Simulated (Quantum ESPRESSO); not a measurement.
**Monolayer T-PbI2, strain +1 %: surface electronic structure**

How far below the vacuum do the levels of monolayer T-PbI2, strain +1 % lie, and where along the normal do they sit? Spin–orbit coupling is left out of the bands unless a step names it.

Calculated with Quantum ESPRESSO 7.5; DFT, PBEsol, plane waves, ultrasoft GBRV pseudopotentials, scalar-relativistic.

**1. The structure**

The cell holds 3 atoms: 2 I and 1 Pb. Its edges and angles: a = 4.601 Å, b = 4.601 Å, c = 18.698 Å, α = 90.0°, β = 90.0°, γ = 120.0°. It derives from PbI2. How the cell was made: sheets cut from a layered crystal; 1 sheet; biaxial strain (%): 1. Regions: L1, 1 atom (1 I); L2, 1 atom (1 Pb); L3, 1 atom (1 I). Vacuum lies along c.

As a file:

```cif
data_structure
_symmetry_space_group_name_H-M 'P 1'
_symmetry_Int_Tables_number 1
_cell_length_a 4.6006
_cell_length_b 4.6005
_cell_length_c 18.6978
_cell_angle_alpha 90.000
_cell_angle_beta 90.000
_cell_angle_gamma 120.000
_cell_volume 342.72
loop_
_atom_site_label
_atom_site_type_symbol
_atom_site_fract_x
_atom_site_fract_y
_atom_site_fract_z
_atom_site_occupancy
I1 I 0.33333 0.66667 0.59888 1
Pb2 Pb 0.00000 0.00000 0.50000 1
I3 I 0.66667 0.33333 0.40112 1
```

**2. Relaxing the atoms**

Levels and vacuum steps follow bond lengths, so the atoms are relaxed first. A dispersion term is on.

File relax.in:

```
&control
  calculation = 'relax'
  prefix = 'pes'
  outdir = './tmp'
  pseudo_dir = './pp'
  tprnfor = .true.
  nstep = 45
  forc_conv_thr = 0.00117
/
&system
  ibrav = 0
  nat = 3
  ntyp = 2
  ecutwfc = 40.0
  ecutrho = 200.0
  occupations = 'smearing'
  nbnd = 22
  smearing = 'fd'
  degauss = 0.00147
  vdw_corr = 'dft-d3'
  dftd3_version = 4
/
&electrons
  conv_thr = 1.8e-08
  mixing_beta = 0.3
  electron_maxstep = 120
  mixing_mode = 'local-TF'
/
&ions
/
ATOMIC_SPECIES
I 126.9045 i_pbesol_v1.uspp.F.UPF
Pb 207.2000 pb_pbesol_v1.uspp.F.UPF
CELL_PARAMETERS angstrom
 4.600550000 0.000000000 0.000000000
 -2.300275000 3.984193171 0.000000000
 0.000000000 0.000000000 18.697810000
ATOMIC_POSITIONS crystal
I 0.333333333 0.666666667 0.598883506
Pb 0.000000000 0.000000000 0.500000000
I 0.666666667 0.333333333 0.401116494
K_POINTS automatic
6 6 1 0 0 0
```

On the command line:

```bash
$ OMP_NUM_THREADS=1 mpirun -n 4 pw.x -nk 4 -in relax.in > relax.out
```

Log:

```text
Program PWSCF v.7.5 starts

     This program is part of the open-source Quantum ESPRESSO suite
     for quantum simulation of materials; please cite
         "P. Giannozzi et al., J. Phys.:Condens. Matter 21 395502 (2009);
         "P. Giannozzi et al., J. Phys.:Condens. Matter 29 465901 (2017);
         "P. Giannozzi et al., J. Chem. Phys. 152 154105 (2020);
          URL
     in publications or presentations arising from this work. More details at

     Parallel version (MPI & OpenMP), running on       4 processor cores
     Number of MPI processes:                 4
     Threads/MPI process:                     1

     MPI processes distributed on     1 nodes
     47244 MiB available memory on the printing compute node when the environment starts

     Current dimensions of program PWSCF are:
     Max number of different atomic species (ntypx) = 10
     Max number of k-points (npk) =  40000
     Max angular momentum in pseudopotentials (lmaxx) =  4
     Message from routine setup:
     using ibrav=0 with symmetry is DISCOURAGED, use correct ibrav instead

     K-points division:     npool     =       4
     Subspace diagonalization in iterative solution of the eigenvalue problem:
     a serial algorithm will be used

     G-vector sticks info
     --------------------
     sticks:   dense  smooth     PW     G-vecs:    dense   smooth      PW
     Sum        1039     847    241               110469    79241   12329

     Using Slab Decomposition

     bravais-lattice index     =            0
     lattice parameter (alat)  =       8.6938  a.u.
     unit-cell volume          =    2312.7968 (a.u.)^3
     number of atoms/cell      =            3
     number of atomic types    =            2
     number of electrons       =        28.00
     number of Kohn-Sham states=           22
     kinetic-energy cutoff     =      40.0000  Ry
     charge density cutoff     =     200.0000  Ry
     scf convergence threshold =      1.8E-08
     mixing beta               =       0.3000
     number of iterations used =            8  local-TF  mixing
     energy convergence thresh.=      1.0E-04
     force convergence thresh. =      1.2E-03
     Exchange-correlation= SLA  PW   PSX  PSC
                           (   1   4  10   8   0   0   0)
     nstep                     =           45

     celldm(1)=   8.693780  celldm(2)=   0.000000  celldm(3)=   0.000000
     celldm(4)=   0.000000  celldm(5)=   0.000000  celldm(6)=   0.000000

     crystal axes: (cart. coord. in units of alat)
               a(1) = (   1.000000   0.000000   0.000000 )
               a(2) = (  -0.500000   0.866025   0.000000 )
               a(3) = (   0.000000   0.000000   4.064255 )

     reciprocal axes: (cart. coord. in units 2 pi/alat)
               b(1) = (  1.000000  0.577350 -0.000000 )
               b(2) = (  0.000000  1.154701  0.000000 )
               b(3) = (  0.000000 -0.000000  0.246048 )

     PseudoPot. # 1 for I  read from file:
     ./pp/i_pbesol_v1.uspp.F.UPF
     Pseudo is Ultrasoft + core correction, Zval =  7.0
     Generated by new atomic code, or converted to UPF format
     Using radial grid of  893 points,  6 beta functions with:
                l(1) =   0
                l(2) =   0
                l(3) =   1
                l(4) =   1
                l(5) =   2
                l(6) =   2
     Q(r) pseudized with  8 coefficients,  rinner =    1.500   1.500   1.500
                                                       1.500   1.500

     PseudoPot. # 2 for Pb read from file:
     ./pp/pb_pbesol_v1.uspp.F.UPF
     Pseudo is Ultrasoft + core correction, Zval = 14.0
     Generated by new atomic code, or converted to UPF format
     Using radial grid of  899 points,  6 beta functions with:
                l(1) =   0
                l(2) =   0
                l(3) =   1
                l(4) =   1
                l(5) =   2
                l(6) =   2
     Q(r) pseudized with  6 coefficients,  rinner =    1.000   1.000   1.000
                                                       1.000   1.000

     atomic species   valence    mass     pseudopotential
     I                 7.00   126.90450     I ( 1.00)
     Pb               14.00   207.20000     Pb( 1.00)

     12 Sym. Ops., with inversion, found

   Cartesian axes

     site n.     atom                  positions (alat units)
         1        I      tau(   1) = (  -0.0000000   0.5773503   2.4340155  )
         2        Pb     tau(   2) = (   0.0000000   0.0000000   2.0321277  )
         3        I      tau(   3) = (   0.5000000   0.2886751   1.6302399  )

     --------------------------------------------
     DFT-D3 Dispersion Correction (3-body terms):
     --------------------------------------------
       Reference C6 values for interpolation:

         atom   Coordination number   C6
         I          0.000           703.93
         I          0.997           717.00
         Pb         0.000          1477.63
         Pb         0.938          1266.00
         Pb         1.936          1088.91
         Pb         2.908          1048.37
         Pb         3.910           910.57

       Values used:

         atom   Coordination number  R0_AB[au]  C6      C8
         I          2.571            3.532    717.00  65856.01
         Pb         4.819            4.041    910.57 144158.37
         I          2.571            3.532    717.00  65856.01

         Molecular C6 ( Ry / a.u.^6 ) =      7006.62

     number of k points=     7  Fermi-Dirac smearing, width (Ry)=  0.0015
                       cart. coord. in units 2pi/alat
        k(    1) = (   0.0000000   0.0000000   0.0000000), wk =   0.0555556
        k(    2) = (   0.0000000   0.1924501   0.0000000), wk =   0.3333333
        k(    3) = (   0.0000000   0.3849002   0.0000000), wk =   0.3333333
        k(    4) = (   0.0000000  -0.5773503   0.0000000), wk =   0.1666667
        k(    5) = (   0.1666667   0.2886751   0.0000000), wk =   0.3333333
        k(    6) = (   0.1666667   0.4811252   0.0000000), wk =   0.6666667
        k(    7) = (   0.3333333   0.5773503   0.0000000), wk =   0.1111111

     Dense  grid:   110469 G-vectors     FFT dimensions: (  40,  40, 160)

     Smooth grid:    79241 G-vectors     FFT dimensions: (  36,  36, 144)

     Estimated max dynamical RAM per process >     167.92 MB

     Estimated total dynamical RAM >     590.79 MB

     Check: negative core charge=   -0.000004

     Initial potential from superposition of free atoms

     starting charge      27.9977, renormalised to      28.0000

     negative rho (up, down):  1.789E-02 0.000E+00
[...]
atom    2 type  2   force =     0.00000000    0.00000000    0.00000000
     atom    3 type  1   force =     0.00000000    0.00000000    0.00156889

     Total force =     0.002219     Total SCF correction =     0.000008
     Energy error            =      8.7E-05 Ry
     Gradient error          =      1.6E-03 Ry/Bohr

     number of scf cycles    =   6
     number of bfgs steps    =   5

     energy             old  =    -294.3200957364 Ry
     energy             new  =    -294.3201822925 Ry

     CASE: energy            _new < energy            _old

     new trust radius        =       0.0221828454 bohr
     new conv_thr            =       0.0000000002 Ry

ATOMIC_POSITIONS (crystal)
I                0.3333333330        0.6666666670        0.5967981103
Pb               0.0000000000       -0.0000000000        0.5000000000
I                0.6666666670        0.3333333330        0.4032018897

     XML data file
     NEW-OLD atomic charge density approx. for the potential

     Check: negative core charge=   -0.000004

[...]
per-process dynamical memory:    86.1 Mb

     Self-consistent Calculation

[...]
Threshold (ethr) on eigenvalues was too large:
     Diagonalizing with lowered threshold

[...]
total energy              =    -294.32021573 Ry
[...]
iteration #  3     ecut=    40.00 Ry     beta= 0.30
     Davidson diagonalization with overlap
     ethr =  3.28E-08,  avg # of iterations =  2.0

[...]
total cpu time spent up to now is      102.0 secs

     total energy              =    -294.32021687 Ry
     estimated scf accuracy    <       0.00000038 Ry

     iteration #  4     ecut=    40.00 Ry     beta= 0.30
     Davidson diagonalization with overlap
     ethr =  1.37E-09,  avg # of iterations =  1.7

     negative rho (up, down):  1.744E-02 0.000E+00

     total cpu time spent up to now is      103.6 secs

     total energy              =    -294.32021688 Ry
     estimated scf accuracy    <       0.00000007 Ry

     iteration #  5     ecut=    40.00 Ry     beta= 0.30
     Davidson diagonalization with overlap
     ethr =  2.50E-10,  avg # of iterations =  2.3

     negative rho (up, down):  1.746E-02 0.000E+00

     total cpu time spent up to now is      105.3 secs

     total energy              =    -294.32021688 Ry
     estimated scf accuracy    <       0.00000003 Ry

     iteration #  6     ecut=    40.00 Ry     beta= 0.30
     Davidson diagonalization with overlap
     ethr =  1.10E-10,  avg # of iterations =  1.6

     negative rho (up, down):  1.746E-02 0.000E+00

     total cpu time spent up to now is      106.9 secs

     total energy              =    -294.32021687 Ry
     estimated scf accuracy    <       0.00000001 Ry

     iteration #  7     ecut=    40.00 Ry     beta= 0.30
     Davidson diagonalization with overlap
     ethr =  4.34E-11,  avg # of iterations =  3.9

     negative rho (up, down):  1.749E-02 0.000E+00

     total cpu time spent up to now is      108.6 secs

     total energy              =    -294.32021685 Ry
     estimated scf accuracy    <          7.2E-09 Ry

     iteration #  8     ecut=    40.00 Ry     beta= 0.30
     Davidson diagonalization with overlap
     ethr =  2.56E-11,  avg # of iterations =  1.7

     negative rho (up, down):  1.749E-02 0.000E+00

     total cpu time spent up to now is      110.2 secs

     total energy              =    -294.32021685 Ry
     estimated scf accuracy    <          1.0E-09 Ry

     iteration #  9     ecut=    40.00 Ry     beta= 0.30
     Davidson diagonalization with overlap
     ethr =  3.73E-12,  avg # of iterations =  3.9

     negative rho (up, down):  1.750E-02 0.000E+00

     total cpu time spent up to now is      112.0 secs

     total energy              =    -294.32021684 Ry
     estimated scf accuracy    <          4.5E-10 Ry

     iteration # 10     ecut=    40.00 Ry     beta= 0.30
     Davidson diagonalization with overlap
     ethr =  1.61E-12,  avg # of iterations =  2.0

     negative rho (up, down):  1.750E-02 0.000E+00

     total cpu time spent up to now is      113.2 secs

     End of self-consistent calculation

          k = 0.0000 0.0000 0.0000 (  9917 PWs)   bands (ev):

[...]
0.6709   2.8172   3.1997   3.6318   4.5060   5.0326

          k = 0.0000 0.1925 0.0000 (  9899 PWs)   bands (ev):

[...]
0.9443   3.1819   3.3157   3.9707   4.1560   4.8038

          k = 0.0000 0.3849 0.0000 (  9887 PWs)   bands (ev):

[...]
1.5904   3.1714   3.8376   4.1341   4.8279   5.1217

          k = 0.0000-0.5774 0.0000 (  9932 PWs)   bands (ev):

   -18.6032 -18.5555 -18.5461 -18.5325 -18.5242 -14.0432 -13.8840  -9.9670
    -5.6535  -4.5441  -4.4922  -3.5617  -3.4415  -3.3191   0.5147   1.4446
     1.7087   2.9318   4.9277   4.9296   5.0945   5.3657

          k = 0.1667 0.2887 0.0000 (  9877 PWs)   bands (ev):

   -18.5832 -18.5593 -18.5423 -18.5396 -18.5305 -14.3248 -13.9209  -9.6635
    -4.9232  -4.7876  -4.0480  -3.6791  -3.4643  -2.7784   0.7193   1.0184
     1.3820   3.4994   3.7051   4.0058   4.2996   4.7228

          k = 0.1667 0.4811 0.0000 (  9872 PWs)   bands (ev):

   -18.5945 -18.5631 -18.5422 -18.5347 -18.5271 -14.0585 -13.8684  -9.9537
    -5.4554  -4.9428  -4.5433  -3.7145  -3.4862  -2.9296   0.9967   1.2896
     1.6908   3.4166   4.4810   4.8220   4.8400   5.3275

          k = 0.3333 0.5774 0.0000 (  9867 PWs)   bands (ev):

   -18.5809 -18.5809 -18.5360 -18.5332 -18.5332 -13.9058 -13.9058 -10.0509
    -5.2593  -5.2593  -4.9624  -3.6229  -3.6229  -2.8286   1.3433   1.3433
     1.8449   4.3208   4.6774   4.6774   5.0594   5.7027

     the Fermi energy is    -1.8179 ev

!    total energy              =    -294.32021684 Ry
     estimated scf accuracy    <          7.8E-11 Ry
     smearing contrib. (-TS)   =       0.00000000 Ry
     internal energy E=F+TS    =    -294.32021684 Ry

     The total energy is F=E-TS. E is the sum of the following terms:
     one-electron contribution =    -537.54871097 Ry
     hartree contribution      =     276.49824486 Ry
     xc contribution           =    -158.74655382 Ry
     ewald contribution        =     125.51927014 Ry
     DFT-D3 Dispersion         =      -0.04246706 Ry

     convergence has been achieved in  10 iterations

     negative rho (up, down):  1.750E-02 0.000E+00

     Forces acting on atoms (cartesian axes, Ry/au):

     atom    1 type  1   force =    -0.00000000   -0.00000000    0.00000967
     atom    2 type  2   force =     0.00000000    0.00000000    0.00000000
     atom    3 type  1   force =     0.00000000    0.00000000   -0.00000967

     Total force =     0.000014     Total SCF correction =     0.000009
     SCF correction compared to forces is large: reduce conv_thr to get better values
     Energy error            =      3.5E-05 Ry
     Gradient error          =      9.7E-06 Ry/Bohr

     bfgs converged in   7 scf cycles and   6 bfgs steps
     (criteria: energy <  1.0E-04 Ry, force <  1.2E-03 Ry/Bohr)

     End of BFGS Geometry Optimization

     Final energy             =    -294.3202168383 Ry

     File ./tmp/pes.bfgs deleted, as requested
Begin final coordinates

ATOMIC_POSITIONS (crystal)
I                0.3333333330        0.6666666670        0.5967981103
Pb               0.0000000000       -0.0000000000        0.5000000000
I                0.6666666670        0.3333333330        0.4032018897
End final coordinates

     XML data file, charge density, pseudopotentials, collected wavefunctions

     Called by init_run:

     Called by electrons:

     Called by c_bands:

     Called by *egterg:

     Called by h_psi:
                                        0.00s GPU  (     509 calls)

     General routines

     Parallel routines

=------------------------------------------------------------------------------=
   JOB DONE.
=------------------------------------------------------------------------------=
```

Wall time 1.9 min (4 MPI ranks of Arm Neoverse V1, shared host).

Relaxation path:

| step | energy less that of the first step (eV) | largest force (eV/Å) |
| --- | --- | --- |
| 1 | 0.0000 | 0.1332 |
| 2 | -0.0007 | 0.1241 |
| 3 | -0.0014 | 0.1138 |
| 4 | -0.0024 | 0.0985 |
| 5 | -0.0036 | 0.0753 |
| 6 | -0.0047 | 0.0403 |
| 7 | -0.0052 | 0.0002 |

The atoms that moved most (Å):

| atom | dx | dy | dz | length |
| --- | --- | --- | --- | --- |
| I3 | 0.000 | 0.000 | 0.039 | 0.039 |
| I1 | 0.000 | 0.000 | -0.039 | 0.039 |

The relaxed structure:

```
CELL_PARAMETERS angstrom
4.60055 0.00000 0.00000
-2.30028 3.98419 0.00000
0.00000 0.00000 18.69781
ATOMIC_POSITIONS crystal
I 0.33333 0.66667 0.59680
Pb 0.00000 0.00000 0.50000
I 0.66667 0.33333 0.40320
```

Numbers from this step:

| Quantity | Value |
| --- | --- |
| free energy | -4004.4306 eV |
| Fermi energy | -1.818 eV |
| gap on the k-mesh | 2.403 eV |

The relaxation ends 1.7 meV an atom lower, with a largest force of 2.5e-4 eV/Å.

(Part 1 of 3 ends here.)

[Logs are printed without paths, hosts, clocks, repeated set-up lines and the standing remarks that a program may print on its own settings, such as how far it seeks lower states.]

[Hosts, paths, dates, database ids (printed as entryN), source tags and the programs' standing remarks are cut or masked in the printed files.]

[Maps of the electrostatic potential energy from the unnamed code leave out the sawtooth potential of an applied field or a dipole correction, so their vacuum need not be flat; work functions include it.]
